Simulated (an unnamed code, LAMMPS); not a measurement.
## Ga2O3 with crystalline order left by the classical run (95 atoms): a reference run and its variants

Density of this cell: 5.78 g/cm³. The cell holds 95 atoms: 38 Ga and 57 O. Its edges and angles: a = 10.077 Å, b = 10.077 Å, c = 10.077 Å, α = 90.0°, β = 90.0°, γ = 90.0°. 95 atoms (38 Fe, 57 O) placed at random at 4.97 g/cm³, melted at 5000 K for 10 ps at fixed volume with the Morse and Coulomb pair potential with partial charges (Pedone, Malavasi, Menziani, Cormack and Segre, J. Phys. Chem. B 110, 11780 (2006)). Quenched from 5000 K to 300 K at 50 K/ps and fixed volume, held 5 ps, then minimised at fixed cell. Then Fe was replaced by Ga and the cell scaled by 1.003 (the potential has no terms for the new elements, so the cell is a start for a DFT relaxation).

Geometry: as built.

Reference run: Kohn-Sham DFT, PBE, PAW (set soft_2), plane waves (unnamed code), cutoff 420 eV, Γ point, fixed occupations.

| Property | Result |
| --- | --- |
| r.m.s. force component | 0.3442 eV/Å |
| pressure | -6.555 GPa |
| gap (highest filled to lowest empty level) | 0.9998 eV |
| SCF cycles | 10 |
| time | 25 s on 4 threads of AMD EPYC 7B13 (Zen 3), shared host |

**Question.** The same geometry is run again with each of these changes. How far do the results move, and how long does each run take?
- functional PBEsol
- functional HSE06
- cutoff 300 eV
- spin polarised
- support functions low
- r2SCAN+rVV10 (500 eV)
- k-mesh 2×2×2
- functional RPBE

Each row is set against the plane-wave reference (Kohn-Sham DFT, PBE, PAW (set soft_2), plane waves; r.m.s. force component 0.344 eV/Å). Energies are set beside the reference only for runs with its functional, potentials and electron count. The program adds a Pulay correction for the finite basis to its stress, so pressure follows the cutoff otherwise than in a code without one. Times are for 4 threads of AMD EPYC 7B13 (Zen 3), shared host. The reference's time includes ELF and grids, which some other runs skip.

| run | Δ force, r.m.s. (meV/Å) | share of r.m.s. force (%) | Δ energy (meV/atom) | Δ pressure (GPa) | Δ gap (eV) | cycles | time | host memory (GiB) |
| --- | --- | --- | --- | --- | --- | --- | --- | --- |
| reference | - | - | - | - | - | 10 | 25 s | 1.7 |
| functional PBEsol | 45.7 | 13.3 | - | -6.49 | -0.0671 | 10 | 20 s | 1.7 |
| functional HSE06 | 114 | 33.2 | - | -8.71 | 1.64 | 21 | 6 min | 4.4 |
| cutoff 300 eV | 63.5 | 18.4 | 315 | -0.669 | -0.0543 | 10 | 14 s | 1.2 |
| spin polarised § | 0.007 | 0.002 | 0 | 0 | 0 | 14 | 27 s | 1.9 |
| support functions low | 0.945 | 0.275 | -5.79 | -0.0142 | 0.0013 | 15 | 2.8 min | 2.9 |
| r2SCAN+rVV10 (500 eV) | 80.1 | 23.3 | - | -9.74 | 0.547 | 10 | 2.2 min | 4.4 |
| k-mesh 2×2×2 | 13.4 | 3.88 | -7.90 | 0.303 | 0.0129 | 9 | 3.2 min | 6.0 |
| functional RPBE | 32.8 | 9.54 | - | 4.57 | 0.0822 | 10 | 22 s | 1.7 |

§ No starting moments were typed, so this run doesn't test for magnetism.

Among the changes of functional, dispersion, potentials or spin set against this reference that can be judged, functional HSE06 moves the forces most, by 114 meV/Å r.m.s. (33 %). Left aside, for changing more than the model or being in doubt: spin polarised (0.007 meV/Å). Among numerical settings the force difference runs from 0.94 meV/Å (support functions low) to 63 meV/Å (cutoff 300 eV). The tighter setting k-mesh 2×2×2 moves forces by 3.9 %, so the reference isn't converged in that respect. At 95 atoms the run with support functions low takes roughly 6.6 times the time of plane waves (whose run also made extra analyses, so the like-for-like ratio is larger), in 15 SCF cycles against 10. Differences between support functions and plane waves include what basis error the plane-wave run still has. The gap changes by +1.64 eV with HSE06. 

[Hosts, paths, dates, database ids (printed as entryN), source tags and the programs' standing remarks are cut or masked in the printed files.]
